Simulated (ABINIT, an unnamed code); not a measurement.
**TlCl (Pm-3m): a worked LO-TO splitting**

Aim: work out the LO frequency and the static dielectric constant of TlCl (Pm-3m) from one linear-response run, then check them.

Method: DFT LDA, scalar-relativistic, plane waves, PseudoDojo norm-conserving pseudopotentials, in ABINIT 10.8.3.

The database entry behind the starting cell differs from later determinations by our own check (0.1 to 0.3 % short, probably kX units), so it need not match the best structure at ambient conditions.

### Step 1. The relaxed structure

It takes space group Pm-3m (No. 221, cubic). The conventional cell has a = 3.693 Å, b = 3.693 Å, c = 3.693 Å, α = 90.00°, β = 90.00°, γ = 90.00°. Tl has 8 Cl at 3.20 Å nearest. Nearest to Cl lie 8 Tl at 3.20 Å. Farther neighbours and most contacts between anions are not listed.

This is the cell after its relaxation at this level of theory, not the database cell from which that began.

### Step 2. What the response run gave

A linear-response run on the relaxed cell, with the response to an electric field; only its zone-centre results are used. Cutoff 27 Ha, k mesh 6×6×6.

Numbers of over 12 decimals in the logs are rounded to 6 here.

The program printed:

```text
[banners, grids, parts of the stress and lines that vanish by symmetry left out]
- input  file    -> dfpt_gamma.abi
- output file    -> dfpt_gamma.abo
- root for input  files -> dfpt_gammai
[...]
DATASET    1 : space group Pm -3 m (#221); Bravais cP (primitive cubic)
[...]
nfft =       46656          nkpt =         112
[...]
DATASET    2 : space group Pm -3 m (#221); Bravais cP (primitive cubic)
[...]
nfft =       46656          nkpt =         112
[...]
== DATASET  1 ==================================================================
[...]
cutoff_energies: {ecut:  27.0, pawecutdg:  -1.0, }
[...]
- 17.00000   7.00000  180309                  znucl, zion, pspdat
[...]
Perturbation : derivative vs k along direction   1
[...]
-ETOT  1  -28.952361382165     -2.895E+01 1.644E+00 0.000E+00
 ETOT  2  -29.011033479780     -5.867E-02 1.829E-02 0.000E+00
 ETOT  3  -29.011524346236     -4.909E-04 1.492E-04 0.000E+00
 ETOT  4  -29.011531602659     -7.256E-06 7.306E-06 0.000E+00
 ETOT  5  -29.011531747756     -1.451E-07 3.506E-07 0.000E+00
[...]
At SCF step   16   max residual=  9.97E-21 < tolwfr=  1.00E-20 =>converged.
[...]
Perturbation : derivative vs k along direction   2
[...]
-ETOT  1  -28.952092589602     -2.895E+01 1.644E+00 0.000E+00
[...]
At SCF step   16   max residual=  9.99E-21 < tolwfr=  1.00E-20 =>converged.
[...]
Perturbation : derivative vs k along direction   3
[...]
-ETOT  1  -28.952361446733     -2.895E+01 1.644E+00 0.000E+00
[...]
At SCF step   16   max residual=  9.97E-21 < tolwfr=  1.00E-20 =>converged.
[...]
1        1       1.2386526323    0.0000000000
     1        2       0.0000000000    0.0000000000
     1        3       0.0000000000    0.0000000000
     2        1       0.0000000000    0.0000000000
     2        2       1.2386526323   -0.0000000000
     2        3       0.0000000000    0.0000000000
     3        1       0.0000000000    0.0000000000
     3        2       0.0000000000    0.0000000000
     3        3       1.2386526323   -0.0000000000
[...]
== DATASET  2 ==================================================================
[...]
cutoff_energies: {ecut:  27.0, pawecutdg:  -1.0, }
[...]
Perturbation : displacement of atom   1   along direction   1
[...]
-ETOT  1   3.438090     -7.583E+03 1.428E+01 2.710E+01
[...]
At SCF step   11       vres2   =  2.45E-11 < tolvrs=  1.00E-10 =>converged.
[...]
At SCF step    8       vres2   =  5.90E-11 < tolvrs=  1.00E-10 =>converged.
[...]
-ETOT  1   1.561989     -5.421E+01 2.527E+00 3.581E+03
[...]
ETOT  7  0.165748     -3.423E-10 5.383E-11 7.211E-09
 ETOT  8  0.165748     -8.669E-12 6.073E-13 5.675E-11
 At SCF step    8       vres2   =  5.67E-11 < tolvrs=  1.00E-10 =>converged.
[...]
Dielectric tensor, in cartesian coordinates,
[...]
1    4   1    4         6.6726086689        -0.0000000000
   1    4   2    4        -0.0000000000        -0.0000000000
   1    4   3    4        -0.0000000000        -0.0000000000
   2    4   1    4        -0.0000000000        -0.0000000000
   2    4   2    4         6.6726086689        -0.0000000000
   2    4   3    4        -0.0000000000        -0.0000000000
   3    4   1    4        -0.0000000000        -0.0000000000
   3    4   2    4        -0.0000000000        -0.0000000000
   3    4   3    4         6.6726086689        -0.0000000000
  Effective charges, in cartesian coordinates,
[...]
1    1   1    4         2.1296957374         0.0000000000
   2    1   1    4         0.0000000000         0.0000000000
   3    1   1    4         0.0000000000         0.0000000000
   1    2   1    4        -2.1559867444         0.0000000000
   2    2   1    4         0.0000000000         0.0000000000
[...]
Effective charges, in cartesian coordinates,
[...]
Rigid-atom elastic tensor , in cartesian coordinates,
[...]
Rigid-atom proper piezoelectric tensor, in cartesian coordinates,
[...]
2    4   2    6         0.0000000000         0.0000000000
   2    4   3    6         0.0000000000         0.0000000000
   3    4   1    5         0.0000000000         0.0000000000
   3    4   2    5         0.0000000000         0.0000000000
   3    4   3    5         0.0000000000         0.0000000000
   3    4   1    6         0.0000000000         0.0000000000
   3    4   2    6         0.0000000000         0.0000000000
   3    4   3    6         0.0000000000         0.0000000000
  Phonon wavevector (reduced coordinates) :  0.00000  0.00000  0.00000
 Phonon energies in Hartree :
[...]
Phonon frequencies in cm-1    :
-  4.179188E-01  4.179189E-01  4.179192E-01  6.455995E+01  6.455995E+01
-  6.455995E+01
  Phonon at Gamma, with non-analyticity in the
[...]
Phonon energies in Hartree :
[...]
Phonon frequencies in cm-1    :
-  4.179188E-01  4.179189E-01  4.884726E-01  6.455995E+01  6.455995E+01
-  1.631105E+02
  Phonon at Gamma, with non-analyticity in the
[...]
Phonon energies in Hartree :
[...]
Phonon frequencies in cm-1    :
-  4.179188E-01  4.179192E-01  4.884724E-01  6.455995E+01  6.455995E+01
-  1.631105E+02
  Phonon at Gamma, with non-analyticity in the
[...]
Phonon energies in Hartree :
[...]
Phonon frequencies in cm-1    :
-  4.179189E-01  4.179192E-01  4.884723E-01  6.455995E+01  6.455995E+01
-  1.631105E+02
[...]
fcart2     0.0000000000E+00  0.0000000000E+00  0.0000000000E+00
           strten2     0.0000000000E+00  0.0000000000E+00  0.0000000000E+00
================================================================================
```

```csv
quantity,value
cell volume Ω (Å³),50.386
mass of Tl (u),204.380
mass of Cl (u),35.450
"Born charge of Tl, raw (e)",2.130
"Born charge of Cl, raw (e)",-2.156
ε∞,6.673
ω(TO) after the sum rule (cm⁻¹),64.5
```

### Step 3. The calculation

The charges must sum to zero over the cell; taking off their mean, -0.013 e, leaves Z* = 2.143 e on Tl. In the polar mode Tl moves against Cl, so the reduced mass is μ = 204.38 × 35.45 / 239.83 = 30.210 u.

A longitudinal wave builds up a field that adds to the restoring force: ω(LO)² = ω(TO)² + 4π Z*² / (μ Ω ε∞), in Hartree atomic units. With μ = 55069 electron masses and Ω = 340.02 bohr³ the second term is 4.6183e-07 Ha², or 22246 cm⁻² (1 Ha = 219474.6 cm⁻¹).

So ω(LO) = √(4167 + 22246) = 162.5 cm⁻¹, and by the Lyddane-Sachs-Teller relation ε₀ = ε∞ (ω(LO)/ω(TO))² = 42.30.

### Step 4. Check against the program

The analysis program adds the same non-analytic term to the full matrix.

The program printed:

```text
[banners, grids, parts of the stress and lines that vanish by symmetry left out]
-outvars_anaddb: echo values of input variables ----------------------

 Flags :
[...]
Dielectric Tensor and Effective Charges
[...]
Effective charge tensors after
[...]
Phonon wavevector (reduced coordinates) :  0.00000  0.00000  0.00000
 Phonon energies in Hartree :
[...]
Phonon energies in meV     :
-  0.000000E+00  0.000000E+00  0.000000E+00  8.003686E+00  8.003686E+00
-  8.003686E+00
 Phonon frequencies in cm-1    :
-  0.000000E+00  0.000000E+00  0.000000E+00  6.455408E+01  6.455408E+01
-  6.455408E+01
 Phonon frequencies in Thz     :
-  0.000000E+00  0.000000E+00  0.000000E+00  1.935283E+00  1.935283E+00
-  1.935283E+00
 Phonon energies in Kelvin  :
-  0.000000E+00  0.000000E+00  0.000000E+00  9.287892E+01  9.287892E+01
-  9.287892E+01
[...]
-  1  0.00000000E+00  0.00000000E+00  1.51238631E-03
-     0.00000000E+00  0.00000000E+00  0.00000000E+00
-  2  0.00000000E+00  0.00000000E+00  1.51238689E-03
-     0.00000000E+00  0.00000000E+00  0.00000000E+00
[...]
-  1  0.00000000E+00 -1.51238631E-03  0.00000000E+00
-     0.00000000E+00  0.00000000E+00  0.00000000E+00
-  2  0.00000000E+00 -1.51238689E-03  0.00000000E+00
-     0.00000000E+00  0.00000000E+00  0.00000000E+00
[...]
-  1  1.51238631E-03  0.00000000E+00  0.00000000E+00
-     0.00000000E+00  0.00000000E+00  0.00000000E+00
-  2  1.51238689E-03  0.00000000E+00  0.00000000E+00
-     0.00000000E+00  0.00000000E+00  0.00000000E+00
[...]
-  1  0.00000000E+00  0.00000000E+00  6.29890210E-04
-     0.00000000E+00  0.00000000E+00  0.00000000E+00
-  2  0.00000000E+00  0.00000000E+00 -3.63128875E-03
-     0.00000000E+00  0.00000000E+00  0.00000000E+00
[...]
-  1  0.00000000E+00  6.29890210E-04  0.00000000E+00
-     0.00000000E+00  0.00000000E+00  0.00000000E+00
-  2  0.00000000E+00 -3.63128875E-03  0.00000000E+00
-     0.00000000E+00  0.00000000E+00  0.00000000E+00
[...]
-  1  6.29890210E-04  0.00000000E+00  0.00000000E+00
-     0.00000000E+00  0.00000000E+00  0.00000000E+00
-  2 -3.63128875E-03  0.00000000E+00  0.00000000E+00
-     0.00000000E+00  0.00000000E+00  0.00000000E+00
[...]
-     1         -0.000000     0.000000    -0.000001     0.000001
-     2         -0.000000     0.000001    -0.000000     0.000001
-     3         -0.000001    -0.000000    -0.000000     0.000001
-     4         -0.000000     0.000000     2.477545     2.477545
-     5          0.000000     2.477545     0.000000     2.477545
-     6          2.477545     0.000000     0.000000     2.477545
[...]
-   1     Real    0.0000E+00  0.0000E+00  0.0000E+00  0.0000E+00  0.0000E+00  0.0000E+00  0.0000E+00
[...]
-  4.872091E+00
 Phonon energies in Kelvin  :
-  0.000000E+00  0.000000E+00  0.000000E+00  9.287892E+01  9.287892E+01
-  2.338235E+02
[...]
-  1  0.00000000E+00  0.00000000E+00  1.51238631E-03
-     0.00000000E+00  0.00000000E+00  0.00000000E+00
-  2  0.00000000E+00  0.00000000E+00  1.51238689E-03
-     0.00000000E+00  0.00000000E+00  0.00000000E+00
[...]
Phonon at Gamma, with non-analyticity in the
[...]
Phonon energies in Hartree :
[...]
Phonon energies in meV     :
-  0.000000E+00  0.000000E+00  0.000000E+00  8.003686E+00  8.003686E+00
-  2.014935E+01
 Phonon frequencies in cm-1    :
-  0.000000E+00  0.000000E+00  0.000000E+00  6.455408E+01  6.455408E+01
-  1.625154E+02
 Phonon frequencies in Thz     :
-  0.000000E+00  0.000000E+00  0.000000E+00  1.935283E+00  1.935283E+00
-  4.872091E+00
 Phonon energies in Kelvin  :
-  0.000000E+00  0.000000E+00  0.000000E+00  9.287892E+01  9.287892E+01
-  2.338235E+02
[...]
Phonon at Gamma, with non-analyticity in the
[...]
Phonon energies in Hartree :
[...]
Phonon energies in meV     :
-  0.000000E+00  0.000000E+00  0.000000E+00  8.003686E+00  8.003686E+00
-  2.014935E+01
 Phonon frequencies in cm-1    :
-  0.000000E+00  0.000000E+00  0.000000E+00  6.455408E+01  6.455408E+01
-  1.625154E+02
 Phonon frequencies in Thz     :
-  0.000000E+00  0.000000E+00  0.000000E+00  1.935283E+00  1.935283E+00
-  4.872091E+00
 Phonon energies in Kelvin  :
-  0.000000E+00  0.000000E+00  0.000000E+00  9.287892E+01  9.287892E+01
-  2.338235E+02
[...]
-  1  0.00000000E+00 -1.51238629E-03 -3.55844264E-07
-     0.00000000E+00  0.00000000E+00  0.00000000E+00
-  2  0.00000000E+00 -1.51238670E-03 -3.55682651E-07
-     0.00000000E+00  0.00000000E+00  0.00000000E+00
[...]
-  1  1.51238633E-03  0.00000000E+00  0.00000000E+00
-     0.00000000E+00  0.00000000E+00  0.00000000E+00
-  2  1.51238674E-03  0.00000000E+00  0.00000000E+00
-     0.00000000E+00  0.00000000E+00  0.00000000E+00
[...]
-  1  6.64348776E-05  4.08450585E-04 -4.74885463E-04
-     0.00000000E+00  0.00000000E+00  0.00000000E+00
-  2 -3.82994084E-04 -2.35469927E-03  2.73769335E-03
-     0.00000000E+00  0.00000000E+00  0.00000000E+00
[...]
-  1  5.09994305E-04 -3.12531444E-04 -1.97462861E-04
-     0.00000000E+00  0.00000000E+00  0.00000000E+00
-  2 -2.94009425E-03  1.80172973E-03  1.13836452E-03
-     0.00000000E+00  0.00000000E+00  0.00000000E+00
[...]
Direction                     Dielectric constant
[...]
Elastic Tensor (clamped ion) (unit:10^2GP):
[...]
Elastic Tensor (relaxed ion) (unit:10^2GP):
[...]
0.0000000  -0.0000000   0.0000000  -0.0000000   6.9727658  -0.0000000
   0.0000000   0.0000000  -0.0000000  -0.0000000  -0.0000000   6.9727650
-
```

```csv
quantity,by hand,program
ω(LO) (cm⁻¹),162.5,162.5
ε₀,42.30,42.29
```

### Step 5. Outcome

```yaml
to_mode: 64.55 cm⁻¹
lo_mode: 162.5 cm⁻¹
static_dielectric_constant: 42.29
```

**Reading.** The LO mode of TlCl (Pm-3m) lies at 163 cm⁻¹, 98 cm⁻¹ above the TO mode; the formula meets the program within 0.1 cm⁻¹, as it must for a cubic crystal with one polar mode. ω(LO)² − ω(TO)² goes with Z*²/ε∞: an error of 5 % in ε∞ would move the LO mode by 3.3 cm⁻¹, and semilocal functionals tend to overestimate ε∞. The raw charges miss their sum by 0.026 e, a sign that the k mesh is short for the field response, so ε∞ may be some per cent too high. These are harmonic values at zero temperature, at the volume of this functional, for the structure held cubic; stability elsewhere in the zone is no part of this calculation.

Wall times in the study that this comes from, which may hold more runs than are used here (ABINIT, LDA, TlCl, 2 atoms, k-mesh 6×6×6, cutoff 27 Ha), on shared hosts:

| run | hardware | wall time |
| --- | --- | --- |
| single point | 2 MPI ranks of Intel Xeon 6975P-C (Granite Rapids) | 8.9 s |
| zone-centre linear response | 2 MPI ranks of Intel Xeon 6975P-C (Granite Rapids) | 3.4 min |
| zone-centre analysis | 1 thread of Intel Xeon 6975P-C (Granite Rapids) | 0.66 s |

Each time is that of one step. Some steps read the files of earlier runs, which need not all be listed here.

[Host names and launcher messages were left out of these logs when they were recorded.]

[Logs are printed without paths, hosts, clocks, repeated set-up lines and the standing remarks that a program may print on its own settings, such as how far it seeks lower states.]

[Hosts, paths, dates, database ids (printed as entryN), source tags and the programs' standing remarks are cut or masked in the printed files.]
